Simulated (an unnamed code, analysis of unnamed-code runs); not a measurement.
# N_i (4-fold void) in AlN (F-43m), charge 0

How does the lattice of AlN (F-43m) respond to N_i (4-fold void) at charge 0, and which states lie at the filling edge? The model is a cell of 54 host atoms with 1 N put in.

Calculated with the unnamed code; plane-wave PAW DFT, PBE; relaxation and single points of a defect supercell.

## Step 1: The structure

The cell holds 55 atoms: 27 Al and 28 N. Cell: a = 9.339 Å, b = 9.339 Å, c = 9.339 Å, α = 60.0°, β = 60.0°, γ = 60.0°. It derives from AlN (space group F-43m). Nearest the centre at fractional (0.250, 0.917, 0.250): N55 at 0.00 Å, Al21 at 1.91 Å, Al3 at 1.91 Å, Al19 at 1.91 Å, Al33 at 1.91 Å, N20 at 2.20 Å, N4 at 2.20 Å, N2 at 2.20 Å.

Structure file:

```xyz
55
Lattice="0.0000 6.6037 6.6037 6.6037 0.0000 6.6037 6.6037 6.6037 0.0000" Properties=species:S:1:pos:R:3 pbc="T T T"
Al    0.0000    0.0000    0.0000
N     1.1006    1.1006    1.1006
Al    2.2012    2.2012    0.0000
N     3.3019    3.3019    1.1006
Al    4.4025    4.4025    0.0000
N     5.5031    5.5031    1.1006
Al    2.2012    0.0000    2.2012
N     3.3019    1.1006    3.3019
Al    4.4025    2.2012    2.2012
N     5.5031    3.3019    3.3019
Al    6.6037    4.4025    2.2012
N     7.7044    5.5031    3.3019
Al    4.4025    0.0000    4.4025
N     5.5031    1.1006    5.5031
Al    6.6037    2.2012    4.4025
N     7.7044    3.3019    5.5031
Al    8.8050    4.4025    4.4025
N     9.9056    5.5031    5.5031
Al    0.0000    2.2012    2.2012
N     1.1006    3.3019    3.3019
Al    2.2012    4.4025    2.2012
N     3.3019    5.5031    3.3019
Al    4.4025    6.6037    2.2012
N     5.5031    7.7044    3.3019
Al    2.2012    2.2012    4.4025
N     3.3019    3.3019    5.5031
Al    4.4025    4.4025    4.4025
N     5.5031    5.5031    5.5031
Al    6.6037    6.6037    4.4025
N     7.7044    7.7044    5.5031
Al    4.4025    2.2012    6.6037
N     5.5031    3.3019    7.7044
Al    6.6037    4.4025    6.6037
N     7.7044    5.5031    7.7044
Al    8.8050    6.6037    6.6037
N     9.9056    7.7044    7.7044
Al    0.0000    4.4025    4.4025
N     1.1006    5.5031    5.5031
Al    2.2012    6.6037    4.4025
N     3.3019    7.7044    5.5031
Al    4.4025    8.8050    4.4025
N     5.5031    9.9056    5.5031
Al    2.2012    4.4025    6.6037
N     3.3019    5.5031    7.7044
Al    4.4025    6.6037    6.6037
N     5.5031    7.7044    7.7044
Al    6.6037    8.8050    6.6037
N     7.7044    9.9056    7.7044
Al    4.4025    4.4025    8.8050
N     5.5031    5.5031    9.9056
Al    6.6037    6.6037    8.8050
N     7.7044    7.7044    9.9056
Al    8.8050    8.8050    8.8050
N     9.9056    9.9056    9.9056
N     7.7044    3.3019    7.7044
```

Screening for the image-charge correction: ε∞ = 4.64, ε0 = 8.51, computed on the host (DFPT, PBEsol, on the r2SCAN cell), and a cell off the functional's own equilibrium shifts the ionic part.

The cell's shortest repeat is 9.3 Å.

The run is spin-polarised, with the moment locked to 1 μB.

## Step 2: Relaxation, PBE

Each atom starts 0.05 Å or so off its site in a random direction: a symmetric start keeps its symmetry, and would miss off-centre moves and Jahn–Teller distortions. Forces are taken at the zone centre alone. The electron count is odd, so at least one spin is unpaired; this run locks the moment at 1 μB.

The input, q0_M1.relax_smeared/input.yaml:

```yaml
crystal:
  lattice:
    - [0.0, 2.20124979, 2.20124979]
    - [2.20124979, 0.0, 2.20124979]
    - [2.20124979, 2.20124979, 0.0]
  atoms:
    - { symbol: Al, position: [0.0, 0.0, 0.0] }
    - { symbol: "N", position: [0.25, 0.25, 0.25] }
  supercell: [3, 3, 3]
  defects: [{ interstitial: { symbol: "N", position: [0.25, 0.916667, 0.25] } }]
basis:
  ecutwfc: 420
  xc_grid: 2
hamiltonian:
  xc: pbe
  pseudopotentials: { kind: paw, paw: { folder: soft_1 } }
kpoints:
  mp_grid: { grid: [1, 1, 1] }
magnetization:
  spin_polarized: true
  initial_magnetization: 1
  spin_locking: { lock_magnetization: hard }
scf:
  occupations: { method: fermi_dirac, width: 0.01 }
  max_iter: 80
output:
  forces: true
  charged_corrections: { epsilon: 4.64, static_epsilon: 8.51 }
relax:
  f_tol: 0.01
  max_steps: 80
  random_displacement: { amplitude: 0.05, seed: 5403 }
checkpoint:
  write: "../q0_M1.relax_smeared.run"
  compress: false
  write_wavefunctions: true
  write_every: 100000
```

On the command line:

```console
dft run input.yaml --threads 4 --pin off --max-ram 7536MiB --backend cpu --events-out ev --progress --plain --runs-dir out
```

Numbers of over 12 decimals in the logs are rounded to 6 here.

Log:

```text
[... repeated set-up lines and file paths are left out, and long positions are rounded to six places ...]
Engine: dft, aarch64-unknown-linux-gnu
Pseudopotentials: kind: paw
Pseudopotential: Al, paw, valence charge 3, recommended cutoff 420 eV (normal), soft_1/Al.paw
Pseudopotential: N, paw, valence charge 5, recommended cutoff 420 eV (normal), soft_1/N.paw
Functional definition: PBE
  parameter kappa = 0.804
  parameter beta = 0.066725
  exchange = pbe_x(kappa = kappa, mu = beta*pi^2/3)
  correlation = pbe_c(beta = beta)
Crystal: 55 atoms, lattice volume = 575.972 Å³
Basis set: ecut = 420 eV, 11191 PW (Γ), exchange–correlation on 128×128×128 points (8 copies of the dense FFT grid, shifted against one another)
Bands: 166, of which v1, the nominal top of the filled ones, is band 111 counted from 1 (110 counted from 0)
Symmetry: 1 space group operations
k-points: 1
Non-local potential: Al, projectors of the file, l = 0: 2, l = 1: 2, l = 2: 1
Non-local potential: N, projectors of the file, l = 0: 2, l = 1: 2, l = 2: 1
PAW form: soft (Blöchl's): semilocal exchange-correlation on the pseudo side does not see the compensation charge
PAW one-centre angular grid: Al, 110 points (default); XC on 64 Gauss nodes
PAW one-centre angular grid: N, 110 points (default); XC on 64 Gauss nodes
Initial density: superposition of atomic densities (chi_scale 0.1, normalization cell, long waves kept (reshape's long-wave potential 0.16 eV rms))
Starting moments: Σ|m| = 1 μB on 55 of 55 sites
Initial wavefunctions: pseudopotential atomic-orbital guess
Functional: x = pbe(κ = 0.804, μ = 0.219515), c = pbe(β = 0.066725)
SCF iter   1: F=—  HF=-25362.691172 eV  |F-HF|=—  |Δ(HF+E_count)|=         —  Δρ=7.03e-2 (↑7.02e-2 ↓7.03e-2)  dr2=1.36e2  dr2_m=3.52e-1  M=1.000 μB ∫|m|=1.013 μB  β_m=0.30  ethr=3.10e-3  ⟨swp⟩=6.0  Hψ=1366  notcnv=0  defer=52
preconditioner: auto → Resta (q_TF=auto, 2.326 Å⁻¹)  ε∞=3.7  [insulator: Δε(μ)=0.042 eV  Ē_g=13.993 eV  σ=0.010 eV  W_gap=0.78  n_scr=112 (ndim 8)  ℏωp=23.0 eV  f_vac=0.000  D(μ)=19.57/eV (n_scr^D=168)  ε∞_Penn≈3.7]
spin=Collinear: Resta preconditioning applied to the charge; magnetization (m = ρ↑ − ρ↓) channel mixes plain (no charge-response kernel on spin).
SCF iter   2: F=—  HF=-25331.623396 eV  |F-HF|=—  |Δ(HF+E_count)|=    3.11e1  Δρ=3.64e-2 (↑3.64e-2 ↓3.54e-2)  dr2=3.49e1  dr2_m=2.02e-1  M=1.000 μB ∫|m|=1.055 μB  β_m=0.42  ethr=3.10e-3  ⟨swp⟩=3.0  Hψ=632  notcnv=0  defer=94
SCF iter   3: F=—  HF=-25325.006444 eV  |F-HF|=—  |Δ(HF+E_count)|=    6.62e0  Δρ=2.48e-2 (↑2.48e-2 ↓2.46e-2)  dr2=1.16e1  dr2_m=4.28e-2  M=1.000 μB ∫|m|=1.074 μB  β_m=0.40  ethr=3.10e-3  ⟨swp⟩=3.0  Hψ=560  notcnv=0  defer=94
SCF iter   4: F=—  HF=-25323.066545 eV  |F-HF|=—  |Δ(HF+E_count)|=    1.94e0  Δρ=1.62e-2 (↑1.62e-2 ↓1.61e-2)  dr2=3.95e0  dr2_m=1.95e-2  M=1.000 μB ∫|m|=1.083 μB  β_m=0.70  ethr=3.10e-3  ⟨swp⟩=2.0  Hψ=410  notcnv=0  defer=94
SCF iter   5: F=—  HF=-25323.704333 eV  |F-HF|=—  |Δ(HF+E_count)|=   6.38e-1  Δρ=1.83e-2 (↑1.83e-2 ↓1.80e-2)  dr2=6.29e0  dr2_m=5.34e-3  M=1.000 μB ∫|m|=1.128 μB  β_m=0.60  ethr=1.79e-3  ⟨swp⟩=2.5  Hψ=549  notcnv=0  defer=94
SCF iter   6: F=—  HF=-25323.216393 eV  |F-HF|=—  |Δ(HF+E_count)|=   4.88e-1  Δρ=1.56e-2 (↑1.56e-2 ↓1.52e-2)  dr2=4.03e0  dr2_m=2.64e-3  M=1.000 μB ∫|m|=1.154 μB  β_m=0.48  ethr=1.79e-3  ⟨swp⟩=2.0  Hψ=385  notcnv=0  defer=94
SCF iter   7: F=—  HF=-25322.884285 eV  |F-HF|=—  |Δ(HF+E_count)|=   3.32e-1  Δρ=1.31e-2 (↑1.31e-2 ↓1.19e-2)  dr2=2.66e0  dr2_m=1.36e-2  M=1.000 μB ∫|m|=1.247 μB  β_m=0.74  ethr=1.79e-3  ⟨swp⟩=1.0  Hψ=238  notcnv=0  defer=94
SCF iter   8: F=—  HF=-25322.735309 eV  |F-HF|=—  |Δ(HF+E_count)|=   1.49e-1  Δρ=8.06e-3 (↑8.06e-3 ↓4.58e-3)  dr2=6.30e-2  dr2_m=1.97e-1  M=1.000 μB ∫|m|=1.705 μB  β_m=0.87  ethr=1.20e-3  ⟨swp⟩=2.0  Hψ=384  notcnv=0  defer=94
SCF iter   9: F=—  HF=-25322.842187 eV  |F-HF|=—  |Δ(HF+E_count)|=   1.07e-1  Δρ=6.83e-3 (↑6.83e-3 ↓3.67e-3)  dr2=1.57e-1  dr2_m=1.07e-1  M=1.000 μB ∫|m|=1.847 μB  β_m=0.32  ethr=2.85e-5  ⟨swp⟩=2.0  Hψ=476  notcnv=0  defer=94
SCF iter  10: F=—  HF=-25322.927104 eV  |F-HF|=—  |Δ(HF+E_count)|=   8.49e-2  Δρ=3.09e-3 (↑3.09e-3 ↓1.27e-3)  dr2=3.37e-2  dr2_m=1.69e-2  M=1.000 μB ∫|m|=2.015 μB  β_m=0.68  ethr=2.85e-5  ⟨swp⟩=3.0  Hψ=478  notcnv=0  defer=94
SCF iter  11: F=—  HF=-25322.941845 eV  |F-HF|=—  |Δ(HF+E_count)|=   1.47e-2  Δρ=3.06e-3 (↑3.06e-3 ↓1.74e-3)  dr2=6.18e-2  dr2_m=1.42e-2  M=1.000 μB ∫|m|=2.172 μB  β_m=0.72  ethr=1.52e-5  ⟨swp⟩=3.0  Hψ=623  notcnv=0  defer=94
SCF iter  12: F=—  HF=-25322.944303 eV  |F-HF|=—  |Δ(HF+E_count)|=   2.46e-3  Δρ=1.87e-3 (↑1.87e-3 ↓6.52e-4)  dr2=9.76e-3  dr2_m=7.74e-3  M=1.000 μB ∫|m|=2.159 μB  β_m=0.86  ethr=1.52e-5  ⟨swp⟩=3.0  Hψ=478  notcnv=0  defer=94
SCF iter  13: F=—  HF=-25322.947060 eV  |F-HF|=—  |Δ(HF+E_count)|=   2.76e-3  Δρ=2.09e-3 (↑1.74e-3 ↓2.09e-3)  dr2=5.77e-3  dr2_m=1.63e-2  M=1.000 μB ∫|m|=2.229 μB  β_m=0.93  ethr=4.41e-6  ⟨swp⟩=3.0  Hψ=486  notcnv=0  defer=94
SCF iter  14: F=—  HF=-25322.946914 eV  |F-HF|=—  |Δ(HF+E_count)|=   1.46e-4  Δρ=1.80e-3 (↑1.80e-3 ↓6.87e-4)  dr2=8.10e-3  dr2_m=7.64e-3  M=1.000 μB ∫|m|=2.185 μB  β_m=0.43  ethr=2.61e-6  ⟨swp⟩=3.0  Hψ=478  notcnv=0  defer=94
SCF iter  15: F=—  HF=-25322.960825 eV  |F-HF|=—  |Δ(HF+E_count)|=   1.39e-2  Δρ=2.44e-3 (↑2.44e-3 ↓6.24e-4)  dr2=1.70e-2  dr2_m=1.21e-2  M=1.000 μB ∫|m|=2.298 μB  β_m=0.83  ethr=2.61e-6  ⟨swp⟩=3.0  Hψ=550  notcnv=0  defer=94
SCF iter  16: F=—  HF=-25322.971992 eV  |F-HF|=—  |Δ(HF+E_count)|=   1.12e-2  Δρ=2.76e-3 (↑2.76e-3 ↓4.48e-4)  dr2=4.05e-2  dr2_m=9.22e-3  M=1.000 μB ∫|m|=2.329 μB  β_m=0.31  ethr=2.61e-6  ⟨swp⟩=2.0  Hψ=469  notcnv=0  defer=94
SCF iter  17: F=-25322.973050 eV  HF=-25322.985378 eV  |F-HF|=1.23e-2  |Δ(HF+E_count)|=   1.34e-2  Δρ=1.97e-3 (↑1.97e-3 ↓7.18e-4)  dr2=2.06e-2  dr2_m=5.79e-3  M=1.000 μB ∫|m|=2.414 μB  β_m=0.05  ethr=2.61e-6  ⟨swp⟩=3.0  Hψ=487  notcnv=0  defer=94
SCF iter  18: F=-25322.998158 eV  HF=-25322.997991 eV  |F-HF|=1.67e-4  |Δ(HF+E_count)|=   1.26e-2  Δρ=1.09e-3 (↑1.09e-3 ↓6.42e-4)  dr2=3.28e-3  dr2_m=3.28e-3  M=1.000 μB ∫|m|=2.473 μB  β_m=0.07  ethr=2.61e-6  ⟨swp⟩=3.0  Hψ=569  notcnv=0  defer=94
SCF iter  19: F=-25323.006478 eV  HF=-25323.003438 eV  |F-HF|=3.04e-3  |Δ(HF+E_count)|=   5.45e-3  Δρ=1.35e-3 (↑1.04e-3 ↓1.35e-3)  dr2=2.66e-3  dr2_m=6.89e-3  M=1.000 μB ∫|m|=2.528 μB  β_m=0.27  ethr=1.48e-6  ⟨swp⟩=3.0  Hψ=717  notcnv=0  defer=94
[...]
SCF iter  30: F=-25323.011633 eV  HF=-25323.011634 eV  |F-HF|=6.20e-8  |Δ(HF+E_count)|=   3.84e-7  Δρ=2.97e-6 (↑2.97e-6 ↓2.70e-6)  dr2=9.15e-8  dr2_m=1.62e-8  M=1.000 μB ∫|m|=2.506 μB  ethr=8.60e-11  ⟨swp⟩=3.0  Hψ=782  notcnv=0
at 1 of the mixer's solves, the last at iteration 16, it left a direction of its history that read negative out of its fit and stepped the other way along it
SCF 1 converged in 30 iterations: F = -25323.011633 eV  dr2 = 9.15e-8
  greatest PAW one-centre occupation: 0.862 electrons in one spin orbital (limit 2), on the N atom at site 54 (counted from 0), in its partial waves of l = 0
relax step   1: F+E_penalty+E_count = -25323.01163348 eV  Δ(F+E_penalty+E_count) = +0.000e0 eV  max|allowed force component| = 3.206e0 eV/Å  Δτ_max = 0.0000 Å  (30 SCF iters, dr2 threshold 2.50e-6 eV, accepted)
[... the SCF cycles and remarks between the steps are left out from here to the last step ...]
relax step   2: F+E_penalty+E_count = -25324.69402276 eV  Δ(F+E_penalty+E_count) = -1.682e0 eV  max|allowed force component| = 1.629e0 eV/Å  Δτ_max = 0.0910 Å  (9 SCF iters, dr2 threshold 1.00e-4 eV, accepted)
relax step   3: F+E_penalty+E_count = -25325.27808817 eV  Δ(F+E_penalty+E_count) = -5.841e-1 eV  max|allowed force component| = 1.139e-1 eV/Å  Δτ_max = 0.0758 Å  (6 SCF iters, dr2 threshold 1.00e-4 eV, accepted)
relax step   4: F+E_penalty+E_count = -25325.28313435 eV  Δ(F+E_penalty+E_count) = -5.046e-3 eV  max|allowed force component| = 6.150e-2 eV/Å  Δτ_max = 0.0218 Å  (9 SCF iters, dr2 threshold 8.11e-7 eV, accepted)
relax step   5: F+E_penalty+E_count = -25325.28340595 eV  Δ(F+E_penalty+E_count) = -2.716e-4 eV  max|allowed force component| = 3.930e-2 eV/Å  Δτ_max = 0.0089 Å  (7 SCF iters, dr2 threshold 2.36e-7 eV, accepted)
relax step   6: F+E_penalty+E_count = -25325.28166118 eV  Δ(F+E_penalty+E_count) = +1.745e-3 eV  max|allowed force component| = 8.264e-2 eV/Å  Δτ_max = 0.0078 Å  (7 SCF iters, dr2 threshold 4.50e-7 eV, rejected (line search))
SCF iter   1: F=—  HF=-25325.283204 eV  |F-HF|=—  |Δ(HF+E_count)|=         —  Δρ=3.17e-4 (↑3.17e-4 ↓3.13e-4)  dr2=1.40e-3  dr2_m=1.82e-4  M=1.000 μB ∫|m|=2.574 μB  β_m=0.30  ethr=6.50e-6  ⟨swp⟩=5.0  Hψ=787  notcnv=0  defer=94
SCF iter   2: F=—  HF=-25325.283046 eV  |F-HF|=—  |Δ(HF+E_count)|=   1.58e-4  Δρ=2.04e-4 (↑2.04e-4 ↓2.01e-4)  dr2=5.03e-4  dr2_m=9.40e-5  M=1.000 μB ∫|m|=2.574 μB  β_m=0.51  ethr=6.32e-7  ⟨swp⟩=1.5  Hψ=424  notcnv=0  defer=94
SCF iter   3: F=—  HF=-25325.283016 eV  |F-HF|=—  |Δ(HF+E_count)|=   3.00e-5  Δρ=6.65e-5 (↑6.65e-5 ↓6.44e-5)  dr2=4.18e-5  dr2_m=1.10e-5  M=1.000 μB ∫|m|=2.574 μB  β_m=0.58  ethr=2.27e-7  ⟨swp⟩=2.0  Hψ=424  notcnv=0  defer=94
SCF iter   4: F=—  HF=-25325.283553 eV  |F-HF|=—  |Δ(HF+E_count)|=   5.36e-4  Δρ=1.94e-5 (↑1.85e-5 ↓1.94e-5)  dr2=3.42e-6  dr2_m=7.57e-7  M=1.000 μB ∫|m|=2.574 μB  β_m=0.70  ethr=1.89e-8  ⟨swp⟩=2.0  Hψ=459  notcnv=0  defer=94
SCF iter   5: F=—  HF=-25325.283553 eV  |F-HF|=—  |Δ(HF+E_count)|=   7.04e-7  Δρ=9.63e-6 (↑9.63e-6 ↓8.40e-6)  dr2=1.53e-6  dr2_m=1.21e-7  M=1.000 μB ∫|m|=2.574 μB  β_m=0.65  ethr=1.55e-9  ⟨swp⟩=2.0  Hψ=459  notcnv=0  defer=94
iter 6 did not close the SCF: its close was put off for a magnetic moment that had not settled (scf_convergence_deferred on its scf_iter line)
SCF iter   6: F=-25325.283553 eV  HF=-25325.283553 eV  |F-HF|=1.40e-8  |Δ(HF+E_count)|=   1.24e-7  Δρ=2.24e-6 (↑1.85e-6 ↓2.24e-6)  dr2=2.12e-8  dr2_m=1.39e-8  M=1.000 μB ∫|m|=2.574 μB  β_m=0.83  ethr=4.52e-11  ⟨swp⟩=2.0  Hψ=992  notcnv=0
SCF iter   7: F=-25325.283553 eV  HF=-25325.283553 eV  |F-HF|=2.47e-8  |Δ(HF+E_count)|=   2.82e-8  Δρ=1.21e-6 (↑1.21e-6 ↓9.56e-7)  dr2=2.88e-8  dr2_m=1.03e-9  M=1.000 μB ∫|m|=2.574 μB  ethr=9.58e-12  ⟨swp⟩=1.0  Hψ=799  notcnv=0
SCF 7 converged in 7 iterations: F = -25325.283553 eV  dr2 = 2.88e-8
relax step   7: F+E_penalty+E_count = -25325.28355315 eV  Δ(F+E_penalty+E_count) = -1.472e-4 eV  max|allowed force component| = 9.912e-3 eV/Å  Δτ_max = 0.0034 Å  (7 SCF iters, accepted)
NSCF: frozen V_eff on 1 k-points
the band table was solved once a step of the walk had ended and its energy, with any forces and stress, was formed, with the checks that follow a solve (1772 applications of the Hamiltonian). They found nothing against the state; [...]
SCF converged after 7 iterations
Stability checked in part: among states of this total moment the steps that led to this state did not find it unstable. No probe was made; neither looks for a lower state of another moment (fixed_total_moment; see scf.lower_state_search)
Magnetization: 1.0000 μB (111.0000 up, 110.0000 down)
Absolute magnetization: 2.5899 μB (∫|ρ↑−ρ↓|, with the PAW one-centre terms)
Spin contamination: 1.0065 ħ² per cell (⟨S²⟩ above its minimum at these occupations)
Per-site moments (μB) at R_I (Å): [(-0.00224549, 0.771191), (-0.186148, 0.771179), (0.00216239, 0.784947), [... 52 left out ...]
Free energy (F): -25325.283553 eV
Harris-Foulkes:  -25325.283553 eV  (|F-HF|=2.47e-8)
Internal energy: -25325.283553 eV  (E = F + TS)
E sigma→0 (E₀):  -25325.283553 eV
Fermi energy:    8.109340 (↑ 8.065332, ↓ 8.196977) eV
--- Per-component energies (eV) ---
  E_band       = 422.451438
  E_kinetic    = 4365.062166
  E_local      = -5944.482519  (includes V_loc(G=0)·N_el)
  E_nonlocal   = 1234.516349
  E_hartree    = 2198.001521
  E_xc         = -2729.802004
  E_vxc        = -2958.764269  (∫ρ·V_xc dr)
  E_paw        = -16269.589086  (= ΣΔE_a)
  E_vpaw       = -669.907597  (= ΣTr[D̂ρ^β])
  E_aug_tail   = 0.024136  (compensation charges beyond the density's cutoff)
  E_ewald      = -8179.014116
  E_smearing   = -0.000000  (= −TS)
  E_closure    = 0.000000  (closes the sum)
  Σ components = -25325.283553   (vs F -25325.283553, Δ=0.00e0)
--- Forces (eV/Å), atoms counted from 1 ---
  atom   1  Al     0.00048351     0.00145202     0.00108330
  atom   2  N      0.00054622     0.00015070    -0.00022654
  atom   3  Al     0.00267285    -0.00227309    -0.00081928
  atom   4  N      0.00036218     0.00013166    -0.00089074
  [... 11 atoms left out ...]
  atom  16  N      0.00050912    -0.00025866    -0.00153397
  [... 2 atoms left out ...]
  atom  19  Al     0.00128218    -0.00086126    -0.00250615
  atom  20  N      0.00101356     0.00083128     0.00204904
  atom  21  Al     0.00211856    -0.00034502    -0.00011014
  [... 11 atoms left out ...]
  atom  33  Al     0.00071219    -0.00074693    -0.00028993
  atom  34  N      0.00021603    -0.00128383     0.00008789
  [... 20 atoms left out ...]
  atom  55  N     -0.00991276     0.00073214     0.00445513
  max |Σ_I F_I| component: 2.86e-5 eV/Å
--- Band table (eV) ---
  k-point 0 ↑: bands = ["-8.5573", "-7.5418", "-6.7068", "-6.7068", [... 158 left out ...] "17.4171", "17.4527", "18.3053", "18.3100"]
  k-point 0 ↓: bands = ["-8.3121", "-7.4037", "-6.7196", "-6.5938", [... 158 left out ...] "17.4585", "17.4587", "18.3105", "18.3105"]
--- Relaxed structure (7 steps of the walk, 6 accepted, 0 SCFs on fresh bases) ---
  F+E_penalty+E_count = -25325.28355315 eV   max|allowed force component| = 9.912e-3 eV/Å
  atoms:
    - { symbol: Al, position: [-0.001472, -9.42155213693981e-5, -0.003553] }
    - { symbol: N, position: [0.074622, 0.092681, 0.072468] }
    - { symbol: Al, position: [-0.000469, 0.000524, 0.331823] }
    - { symbol: N, position: [0.074934, 0.092348, 0.423773] }
    [... 11 atoms left out ...]
    - { symbol: N, position: [0.074965, 0.741406, 0.423754] }
    [... 2 atoms left out ...]
    - { symbol: Al, position: [0.333895, 0.000436, -0.002328] }
    - { symbol: N, position: [0.425797, 0.092290, 0.072862] }
    - { symbol: Al, position: [0.334078, 0.000374, 0.331892] }
    [... 11 atoms left out ...]
    - { symbol: Al, position: [0.334028, 0.666189, 0.331865] }
    - { symbol: N, position: [0.426185, 0.741066, 0.424109] }
    [... 20 atoms left out ...]
    - { symbol: N, position: [0.250016, 0.917024, 0.248650] }
```

It took 49 s on 4 threads of Arm Neoverse V1, shared host; peak memory 0.89 GiB.

Step by step:

```tsv
step	energy less that of the first step (eV)	largest force component (eV/Å)
1	0.0000	3.2056
2	-1.6824	1.6287
3	-2.2665	0.1139
4	-2.2715	0.0615
5	-2.2718	0.0393
6	-2.2700	0.0826
7	-2.2719	0.0099
```

Relaxation step 6 was tried and not accepted.

The atoms that moved most (Å, from the sites as typed, ahead of the random displacement, the mean shift of all atoms taken out):

```tsv
atom	dx	dy	dz	length
N34	0.000	0.121	0.000	0.121
N2	0.000	-0.121	0.000	0.121
N4	0.116	0.000	0.000	0.116
N16	0.000	0.000	-0.116	0.116
N20	0.000	0.000	0.116	0.116
N32	-0.115	0.000	0.000	0.115
Al1	-0.014	-0.024	-0.014	0.032
Al51	-0.014	0.024	0.014	0.032
```

The largest force component ends at 0.0099 eV/Å, within the tolerance of 0.01 eV/Å. The energy fell by 2.27 eV, counted from the randomly displaced start.

Neighbours of N55 at the end:

```tsv
atom	distance (Å)
Al3	1.910
Al21	1.911
Al33	1.913
Al19	1.914
N4	2.314
N16	2.316
N20	2.318
N32	2.320
N2	2.322
N34	2.322
```

(Continued in part 2 of 2.)

[Logs are printed without paths, hosts, clocks, repeated set-up lines and the standing remarks that a program may print on its own settings, such as how far it seeks lower states.]

[Hosts, paths, dates, database ids (printed as entryN), source tags and the programs' standing remarks are cut or masked in the printed files.]

[A defect's name tells the site on which it was built; relaxed atoms can leave that site.]

[For some hosts the program warned that the k-mesh of the response run may be too coarse for force constants and the static dielectric constant; such warnings are not shown here.]
